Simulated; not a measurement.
## Magnetic state of VS2 from several starts

A self-consistent run ends on one state, which hangs on the start. Several orders of VS2 are therefore started and their energies compared.

Program: an electronic-structure code. Level of theory: LDA with U = 3.2 eV on V d; plane-wave spin-polarised DFT, collinear, default PAW files, self-consistent single point. Results are calculated unless marked as measured.

## Step 1: Starting point

It takes space group P6_3/mmc (No. 194, hexagonal). Conventional cell: a = 3.188 Å, b = 3.188 Å, c = 12.632 Å, α = 90.00°, β = 90.00°, γ = 120.00°. Nearest to V lie 6 S at 2.36 Å. S has 3 V at 2.36 Å nearest. Farther neighbours and most contacts between anions are not listed.

Coordinates:

```cif
data_structure
_symmetry_space_group_name_H-M 'P6_3/mmc'
_symmetry_Int_Tables_number 194
_cell_length_a 3.1878
_cell_length_b 3.1878
_cell_length_c 12.6317
_cell_angle_alpha 90.000
_cell_angle_beta 90.000
_cell_angle_gamma 120.000
_cell_volume 111.17
loop_
_atom_site_label
_atom_site_type_symbol
_atom_site_symmetry_multiplicity
_atom_site_Wyckoff_symbol
_atom_site_fract_x
_atom_site_fract_y
_atom_site_fract_z
_atom_site_occupancy
V1 V 2 c 0.66667 0.33333 0.75000 1
S1 S 4 f 0.33333 0.66667 0.86723 1
```

## Step 2: Start 1: ferro ++

The first start has every moment pointing the same way.

Contents of input.yaml:

```yaml
crystal:
  lattice:
    - [3.1878180819, 0.0, 0.0]
    - [-1.593909041, 2.7607314416, 0.0]
    - [0.0, 0.0, 12.63174086]
  atoms:
    - { symbol: V, position: [0.66666667, 0.33333333, 0.75], spin: 2.0 }
    - { symbol: V, position: [0.33333333, 0.66666667, 0.25], spin: 2.0 }
    - { symbol: S, position: [0.33333333, 0.66666667, 0.86723106] }
    - { symbol: S, position: [0.66666667, 0.33333333, 0.36723106] }
    - { symbol: S, position: [0.33333333, 0.66666667, 0.63276894] }
    - { symbol: S, position: [0.66666667, 0.33333333, 0.13276894] }
magnetization:
  spin_polarized: true
kpoints:
  mp_grid: { grid: [10, 10, 2] }
hamiltonian:
  xc: lda
  hubbard:
    sites: [{ species: V, l: d, u_eff: 3.2 }]
    projectors: ortho-atomic
scf:
  occupations: { method: fermi_dirac, width: 0.02 }
checkpoint:
  write: ground.run
  compress: false
  write_wavefunctions: false
  write_every: 100000
output:
  write_density: true
  write_potential: true
  elf: true
  volumetric_format: npy
```

Launch:

```bash
dft run input.yaml --threads 4 --pin off --max-ram 8192MiB --backend cpu --events-out ev --progress --plain --runs-dir out
```

Numbers of over 12 decimals in the logs are rounded to 6 here.

What it wrote:

```text
Engine: dft, aarch64-unknown-linux-gnu
Pseudopotentials: kind: paw
Pseudopotential: V, paw, valence charge 13, recommended cutoff 420 eV (normal), V.paw
Pseudopotential: S, paw, valence charge 6, recommended cutoff 420 eV (normal), S.paw
Functional definition: SPW92
  exchange = slater_x
  correlation = pw_c
Crystal: 6 atoms, lattice volume = 111.168 Å³
Basis set: ecut = 420 eV, 2203 PW (Γ)
Bands: 33, of which v1, the nominal top of the filled ones, is band 25 counted from 1 (24 counted from 0)
Symmetry: 24 space group operations
Space group: P63/mmc (ITA 194), of the structure as read, at distance tolerance 4.8e-5 Å
Magnetic group: BNS 194.263 (UNI 1493), of the structure as read, at distance tolerance 4.8e-5 Å
k-points: 28 of 200
Non-local potential: V, projectors of the file, l = 0: 3, l = 1: 2, l = 2: 3, l = 3: 1
Non-local potential: S, projectors of the file, l = 0: 2, l = 1: 2, l = 2: 2
PAW form: soft (Blöchl's): semilocal exchange-correlation on the pseudo side does not see the compensation charge
PAW frozen core: V, regenerated for the run's functional, and the local potential with it (the file was generated under x = pbe(κ = 0.804, μ = 0.219515), c = pbe(β = 0.066725))
PAW frozen core: S, regenerated for the run's functional, and the local potential with it (the file was generated under x = pbe(κ = 0.804, μ = 0.219515), c = pbe(β = 0.066725))
PAW one-centre angular grid: V, 590 points (default); XC on 64 Gauss nodes
PAW one-centre angular grid: S, 110 points (default); XC on 64 Gauss nodes
Initial density: superposition of atomic densities (chi_scale 0.1, normalization cell, long waves kept (reshape's long-wave potential 0.08 eV rms))
Starting moments: Σ|m| = 4 μB on 2 of 6 sites
Initial wavefunctions: pseudopotential atomic-orbital guess
Functional: x = slater, c = lda
SCF iter   1: F=—  HF=-9198.482571 eV  |F-HF|=—  |Δ(HF+E_count)|=         —  Δρ=3.52e-2 (↑3.42e-2 ↓3.52e-2)  dr2=6.82e0  dr2_m=7.49e-1  M=2.105 μB ∫|m|=4.142 μB  β_m=0.30  ethr=3.10e-3  ⟨swp⟩=7.1  Hψ=8102  notcnv=0
preconditioner: auto → Kerker (q_TF=auto, 2.388 Å⁻¹)  [metal: Δε(μ)=0.030 eV  Ē_g=7.357 eV  σ=0.020 eV  W_gap=0.35  n_scr=26 (ndim 8)  ℏωp=20.5 eV  f_vac=0.013  D(μ)=2.36/eV (n_scr^D=6)]
spin=Collinear: Kerker preconditioning applied to the charge; magnetization (m = ρ↑ − ρ↓) channel mixes plain (no charge-response kernel on spin).
SCF iter   2: F=—  HF=-9198.262821 eV  |F-HF|=—  |Δ(HF+E_count)|=   2.20e-1  Δρ=2.82e-2 (↑2.82e-2 ↓2.65e-2)  dr2=4.15e0  dr2_m=4.73e-1  M=2.001 μB ∫|m|=4.025 μB  β_m=0.30  ethr=3.10e-3  ⟨swp⟩=1.4  Hψ=2346  notcnv=0  defer=22
preconditioner: auto → Resta (q_TF=auto, 2.388 Å⁻¹)  ε∞=8.8  [insulator: Δε(μ)=0.081 eV  Ē_g=7.363 eV  σ=0.020 eV  W_gap=0.59  n_scr=26 (ndim 8)  ℏωp=20.5 eV  f_vac=0.009  D(μ)=0.80/eV (n_scr^D=4)  ε∞_Penn≈8.8]
spin=Collinear: Resta preconditioning applied to the charge; magnetization (m = ρ↑ − ρ↓) channel mixes plain (no charge-response kernel on spin).
SCF iter   3: F=—  HF=-9197.455896 eV  |F-HF|=—  |Δ(HF+E_count)|=   8.07e-1  Δρ=1.69e-2 (↑1.69e-2 ↓1.67e-2)  dr2=2.67e-1  dr2_m=2.60e-1  M=2.000 μB ∫|m|=3.973 μB  β_m=0.30  ethr=3.10e-3  ⟨swp⟩=3.0  Hψ=3221  notcnv=0  defer=22
SCF iter   4: F=—  HF=-9197.506412 eV  |F-HF|=—  |Δ(HF+E_count)|=   5.05e-2  Δρ=1.30e-2 (↑1.21e-2 ↓1.30e-2)  dr2=1.32e-1  dr2_m=1.46e-1  M=2.000 μB ∫|m|=3.921 μB  β_m=0.30  ethr=5.33e-4  ⟨swp⟩=2.1  Hψ=2612  notcnv=0  defer=94
SCF iter   5: F=—  HF=-9197.522871 eV  |F-HF|=—  |Δ(HF+E_count)|=   1.65e-2  Δρ=1.17e-2 (↑1.17e-2 ↓8.38e-3)  dr2=3.77e-2  dr2_m=9.91e-2  M=2.000 μB ∫|m|=3.821 μB  β_m=0.30  ethr=2.65e-4  ⟨swp⟩=2.1  Hψ=2847  notcnv=0  defer=94
SCF iter   6: F=—  HF=-9197.548428 eV  |F-HF|=—  |Δ(HF+E_count)|=   2.56e-2  Δρ=7.43e-3 (↑7.43e-3 ↓7.27e-3)  dr2=6.00e-3  dr2_m=5.38e-2  M=2.000 μB ∫|m|=3.789 μB  β_m=0.30  ethr=7.54e-5  ⟨swp⟩=2.3  Hψ=2611  notcnv=0  defer=94
SCF iter   7: F=—  HF=-9197.567578 eV  |F-HF|=—  |Δ(HF+E_count)|=   1.91e-2  Δρ=6.04e-3 (↑5.32e-3 ↓6.04e-3)  dr2=1.76e-3  dr2_m=3.25e-2  M=2.000 μB ∫|m|=3.746 μB  β_m=0.30  ethr=1.20e-5  ⟨swp⟩=2.1  Hψ=3124  notcnv=0  defer=94
SCF iter   8: F=—  HF=-9197.578348 eV  |F-HF|=—  |Δ(HF+E_count)|=   1.08e-2  Δρ=4.77e-3 (↑4.36e-3 ↓4.77e-3)  dr2=3.65e-4  dr2_m=2.12e-2  M=2.000 μB ∫|m|=3.700 μB  β_m=0.30  ethr=3.52e-6  ⟨swp⟩=2.2  Hψ=3032  notcnv=0  defer=94
Mixer restart at iter 8: flushing history
spin-set hold released at iteration 8 (site moments contracting): the magnetisation degrees of freedom join the quasi-Newton model from the next iteration; the mixer history was flushed
SCF iter   9: F=—  HF=-9197.585250 eV  |F-HF|=—  |Δ(HF+E_count)|=   6.90e-3  Δρ=3.78e-3 (↑3.73e-3 ↓3.78e-3)  dr2=1.04e-4  dr2_m=1.43e-2  M=2.000 μB ∫|m|=3.658 μB  β_m=0.51  ethr=7.31e-7  ⟨swp⟩=2.2  Hψ=3102  notcnv=0  defer=94
[...]
SCF 1 converged in 16 iterations: F = -9197.601415 eV  dr2 = 5.33e-9
  greatest PAW one-centre occupation: 1.000 electrons in one spin orbital (limit 2), on the V atom at site 1 (counted from 0), in its partial waves of l = 0
Symmetry: 8 space group operations
k-points: 62 of 200
Initial density: read from a saved state, or passed on in memory by an earlier SCF of this step, an earlier step, the calling program or the single point that the run made first
Starting moments: Σ|m| = 4 μB on 2 of 6 sites; this step starts from the density that it was given
[...]
preconditioner: auto → Resta (q_TF=auto, 2.388 Å⁻¹)  ε∞=8.8  [insulator: Δε(μ)=0.057 eV  Ē_g=7.346 eV  σ=0.020 eV  W_gap=0.54  n_scr=26 (ndim 8)  ℏωp=20.5 eV  f_vac=0.029  D(μ)=0.16/eV (n_scr^D=2)  ε∞_Penn≈8.8]
spin=Collinear: Resta preconditioning applied to the charge; magnetization (m = ρ↑ − ρ↓) channel mixes plain (no charge-response kernel on spin).
[...]
SCF iter   3: F=—  HF=-9197.601411 eV  |F-HF|=—  |Δ(HF+E_count)|=   2.68e-3  Δρ=1.37e-4 (↑1.37e-4 ↓7.50e-5)  dr2=8.22e-5  dr2_m=1.64e-6  M=2.000 μB ∫|m|=3.331 μB  ethr=2.00e-6  ⟨swp⟩=1.0  Hψ=10058  notcnv=0
SCF iter   4: F=—  HF=-9197.601415 eV  |F-HF|=—  |Δ(HF+E_count)|=   3.20e-6  Δρ=3.96e-6 (↑3.96e-6 ↓2.68e-6)  dr2=3.38e-8  dr2_m=1.35e-9  M=2.000 μB ∫|m|=3.333 μB  ethr=2.00e-10  ⟨swp⟩=2.8  Hψ=12056  notcnv=0
SCF iter   5: F=-9197.601415 eV  HF=-9197.601415 eV  |F-HF|=8.68e-10  |Δ(HF+E_count)|=   9.86e-9  Δρ=5.54e-7 (↑5.54e-7 ↓5.05e-7)  dr2=9.26e-10  dr2_m=5.37e-12  M=2.000 μB ∫|m|=3.333 μB  ethr=6.76e-11  ⟨swp⟩=1.0  Hψ=11580  notcnv=0
SCF iter   6: F=-9197.601415 eV  HF=-9197.601415 eV  |F-HF|=8.59e-10  |Δ(HF+E_count)|=  5.46e-12  Δρ=5.50e-7 (↑5.50e-7 ↓5.04e-7)  dr2=9.18e-10  dr2_m=5.27e-12  M=2.000 μB ∫|m|=3.333 μB  ethr=1.85e-12  ⟨swp⟩=1.0  Hψ=13347  notcnv=0
SCF 2 converged in 6 iterations: F = -9197.601415 eV  dr2 = 9.18e-10
SCF iter   1: F=—  HF=-9196.972911 eV  |F-HF|=—  |Δ(HF+E_count)|=         —  Δρ=1.48e-2 (↑1.48e-2 ↓1.74e-6)  dr2=5.79e-2  dr2_m=5.57e-2  M=2.000 μB ∫|m|=3.217 μB  ethr=2.00e-6  ⟨swp⟩=1.0  Hψ=30534  notcnv=0
preconditioner: auto → Kerker (q_TF=auto, 2.388 Å⁻¹)  [metal: Δε(μ)=0.003 eV  Ē_g=7.346 eV  σ=0.020 eV  W_gap=0.04  n_scr=26 (ndim 8)  ℏωp=20.5 eV  f_vac=0.029  D(μ)=0.46/eV (n_scr^D=2)]
spin=Collinear: Kerker preconditioning applied to the charge; magnetization (m = ρ↑ − ρ↓) channel mixes plain (no charge-response kernel on spin).
SCF iter   2: F=—  HF=-9197.599462 eV  |F-HF|=—  |Δ(HF+E_count)|=         —  Δρ=1.22e-3 (↑1.22e-3 ↓9.83e-4)  dr2=1.17e-2  dr2_m=2.28e-4  M=2.000 μB ∫|m|=3.302 μB  ethr=2.00e-6  ⟨swp⟩=1.0  Hψ=19538  notcnv=0
preconditioner: auto → Resta (q_TF=auto, 2.388 Å⁻¹)  ε∞=8.9  [insulator: Δε(μ)=0.260 eV  Ē_g=7.284 eV  σ=0.020 eV  W_gap=0.99  n_scr=26 (ndim 8)  ℏωp=20.5 eV  f_vac=0.029  D(μ)=0.00/eV (n_scr^D=0)  ε∞_Penn≈8.9]
spin=Collinear: Resta preconditioning applied to the charge; magnetization (m = ρ↑ − ρ↓) channel mixes plain (no charge-response kernel on spin).
SCF iter   3: F=—  HF=-9197.600892 eV  |F-HF|=—  |Δ(HF+E_count)|=   1.43e-3  Δρ=6.22e-4 (↑6.22e-4 ↓2.52e-4)  dr2=7.68e-4  dr2_m=6.23e-5  M=2.000 μB ∫|m|=3.329 μB  ethr=2.00e-6  ⟨swp⟩=1.0  Hψ=11165  notcnv=0
SCF iter   4: F=—  HF=-9197.601415 eV  |F-HF|=—  |Δ(HF+E_count)|=   5.22e-4  Δρ=3.29e-5 (↑3.29e-5 ↓2.78e-5)  dr2=4.06e-6  dr2_m=3.58e-7  M=2.000 μB ∫|m|=3.334 μB  ethr=1.54e-6  ⟨swp⟩=1.0  Hψ=9100  notcnv=0
SCF iter   5: F=-9197.601415 eV  HF=-9197.601415 eV  |F-HF|=1.92e-8  |Δ(HF+E_count)|=   1.23e-7  Δρ=2.83e-6 (↑2.19e-6 ↓2.83e-6)  dr2=2.40e-8  dr2_m=1.11e-9  M=2.000 μB ∫|m|=3.333 μB  ethr=2.00e-10  ⟨swp⟩=1.7  Hψ=12037  notcnv=0
SCF iter   6: F=-9197.601415 eV  HF=-9197.601415 eV  |F-HF|=1.92e-8  |Δ(HF+E_count)|=  2.13e-10  Δρ=2.83e-6 (↑2.17e-6 ↓2.83e-6)  dr2=2.40e-8  dr2_m=1.11e-9  M=2.000 μB ∫|m|=3.333 μB  ethr=4.79e-11  ⟨swp⟩=1.0  Hψ=13862  notcnv=0
SCF 3 converged in 6 iterations: F = -9197.601415 eV  dr2 = 2.40e-8
an SCF from another whole filling of 2 corrected shells (2 electrons), with 16 of the crystal's symmetry operations given up (62 k-points in place of 28), reached no lower state that the run goes on to. This is no proof of a minimum. Whole fillings of corrected shells: 2 of 2 tried, 0 with no close
SCF converged after 16 iterations
Magnetization: 2.0000 μB (26.0000 up, 24.0000 down)
Absolute magnetization: 3.3325 μB (∫|ρ↑−ρ↓|, with the PAW one-centre terms)
Spin contamination: 0.1991 ħ² per cell (⟨S²⟩ above its minimum at these occupations)
Per-site moments (μB) at R_I (Å): [(1.084613, 0.974431), (1.084613, 0.974431), (-0.129470, 0.974431), (-0.129470, 0.974431), (-0.129470, 0.974431), (-0.129470, 0.974431)]
Free energy (F): -9197.601415 eV
Harris-Foulkes:  -9197.601415 eV  (|F-HF|=8.29e-10)
Internal energy: -9197.601402 eV  (E = F + TS)
E sigma→0 (E₀):  -9197.601408 eV
Entropy (-TS):   -0.000012 eV (-0.002 meV/atom)
Fermi energy:    7.700729 eV
--- Per-component energies (eV) ---
  E_band       = -504.975617
  E_kinetic    = 1100.064488
  E_local      = -4544.358897  (includes V_loc(G=0)·N_el)
  E_nonlocal   = 34.506577
  E_hartree    = 2000.675456
  E_xc         = -643.999277
  E_vxc        = -681.065074  (∫ρ·V_xc dr)
  E_hubbard    = 6.677997  (on-site DFT+U / exact-exchange correction)
  E_vhub       = 1.171192  (the Hubbard potential's part of the band-sum identity)
  E_paw        = -4396.915055  (= ΣΔE_a)
  E_vpaw       = -416.641097  (= ΣTr[D̂ρ^β])
  E_aug_tail   = 0.000488  (compensation charges beyond the density's cutoff)
  E_ewald      = -2755.558269
  E_core_change = 1.305090  (= ΣΔE_core)
  E_smearing   = -0.000012  (= −TS)
  E_closure    = 0.000000  (closes the sum)
  Σ components = -9197.601415   (vs F -9197.601415, Δ=0.00e0)
--- Band table (eV; the first three rows and the last of 56) ---
  k-point 0 ↑: bands = [... 21 lower, 6.2776, 6.2776, 6.9392, 7.1890, 7.6044, 9.9699, 9.9699, 9.9998, ... 4 higher]
  k-point 1 ↑: bands = [... 21 lower, 6.2685, 6.2685, 6.2685, 7.5184, 7.5184, 9.9800, 9.9800, 9.9800, ... 4 higher]
  k-point 2 ↑: bands = [... 21 lower, 6.1045, 6.3467, 6.9188, 7.3283, 7.4469, 9.6563, 9.6772, 9.7221, ... 4 higher]
  k-point 27 ↓: bands = [... 21 lower, 4.7355, 6.3079, 6.3079, 8.8997, 8.8997, 10.4404, 10.4404, 10.4824, ... 4 higher]
Occupation matrices written to <dir>
```

Run time: 78 s. Hardware: 4 threads of Arm Neoverse V1, shared host; peak memory 1.3 GiB.

In the SCF lines HF is the Harris–Foulkes energy and dr2 the Hartree energy of the density residual, in eV; the loop may stop once dr2 is under the threshold and the program's other checks hold. Hψ counts applications of the Hamiltonian.

Site moment by atom:

```tsv
atom	site moment (μB)
V1	1.08
V2	1.08
S3	-0.13
S4	-0.13
S5	-0.13
S6	-0.13
```

The run ends ferromagnetic, with moments up to 1.08 μB.

Spin density in the ac plane at fractional y = 0.333, with atoms of V and S within 0.2 Å of it.

Ten even steps from '_' (-0.1 e/Å³) to '@' (1.2 e/Å³), each cell a mean:
```
________________________________
________________________________
________________________________
________________________________
________________..::----::..____
____________....--**@@@@##==::..
______________..::==**##++::....
__________________..::::....____
________________________________
________________________________
________________________________
________________________________
________________________________
________________________________
________________________________
________________________________
________________________________
__........______________________
________________________________
________________________________
________________________________
________________________________
________________________________
________________________________
```
Columns run along a (3.2 Å), rows up along c (12.6 Å). Atoms in or near the plane, at fractional coordinates: V at (0.67, 0.75), S at (0.67, 0.37), S at (0.67, 0.13).

Valence density in the ac plane at fractional y = 0.333, with atoms of V and S within 0.2 Å of it. It is the smooth field of the valence electrons, not physical close to the nuclei.

Values in e/Å³, 24 rows by 16 columns, each cell a mean:
```
 0  0  0  0  0  0  0  0  0  0  0  0  0  0  0  0
 0  0  0  0  0  0  0  0  0  0  0  0  0  0  0  0
 0  0  0  0  0  0  0  0  0  0  0  0  0  0  0  0
 0  0  1  1  1  0  0  0  0  0  0  0  0  0  0  0
 0  0  0  0  0  0  0  1  1  2  3  3  2  1  1  0
 0  0  0  0  0  0  0  1  4  9 12 13 10  5  2  1
 0  0  0  0  0  0  0  1  3  6  9  9  7  4  1  1
 0  0  0  0  0  0  0  0  0  1  1  1  1  1  0  0
 0  1  1  1  1  0  0  0  0  0  0  0  0  0  0  0
 0  0  0  0  0  0  0  0  0  0  0  0  0  0  0  0
 0  0  0  0  0  0  0  0  0  0  0  0  0  0  0  0
 0  0  0  0  0  0  0  0  0  0  0  0  0  0  0  0
 0  0  0  0  0  0  0  0  0  0  0  0  0  0  0  0
 0  0  0  0  0  0  0  0  1  1  1  1  1  1  0  0
 0  0  0  0  0  0  0  1  1  1  1  1  1  1  1  1
 0  0  0  0  0  0  1  1  1  1  1  1  1  1  1  1
 0  0  0  0  0  0  0  1  1  1  1  1  1  1  1  0
 0  0  0  0  0  0  0  0  0  0  0  0  0  0  0  0
 0  0  0  0  0  0  0  0  0  0  0  0  0  0  0  0
 0  0  0  0  0  0  0  1  1  1  1  1  1  1  1  1
 0  0  0  0  0  0  1  1  1  1  0  0  1  1  1  1
 0  0  0  0  0  0  0  1  1  1  1  1  1  1  1  0
 0  0  0  0  0  0  0  0  0  0  1  1  0  0  0  0
 0  0  0  0  0  0  0  0  0  0  0  0  0  0  0  0
```
Columns run along a (3.2 Å), rows up along c (12.6 Å). Atoms in or near the plane, at fractional coordinates: V at (0.67, 0.75), S at (0.67, 0.37), S at (0.67, 0.13).

ELF in the ac plane at fractional y = 0.333, with atoms of V and S within 0.2 Å of it. It is the smooth field of the valence electrons, not physical close to the nuclei.

Ten even steps from '0' (0.02) to '9' (0.92), each cell a mean:
```
1233210000000000
5677764210000013
7888876421001236
7888876421111236
4566643224444322
1123211478778751
1344321357777631
6777764322222124
7888876531111246
7788875421000135
4566543100000012
0011000000000000
1000002467887653
5200147999999998
7411368986335798
7421368984213788
4211135777777776
1111111233333321
1111112445555543
6311257887667888
7421378873002688
7310268998778998
4100036899999987
0000000234554321
```
Columns run along a (3.2 Å), rows up along c (12.6 Å). Atoms in or near the plane, at fractional coordinates: V at (0.67, 0.75), S at (0.67, 0.37), S at (0.67, 0.13).

(Part 1 of 2 ends here.)

[Logs and program files are shortened in this print: banners, set-up blocks, solver, clock and traceback lines can be left out without a mark of their own.]

[Logs are printed without paths, hosts, clocks, repeated set-up lines and the standing remarks that a program may print on its own settings, such as how far it seeks lower states.]

[Hosts, paths, dates, database ids (printed as entryN), source tags and the programs' standing remarks are cut or masked in the printed files.]

[Where a cell is said to come from a database of computed structures, the database is the Materials Project.]
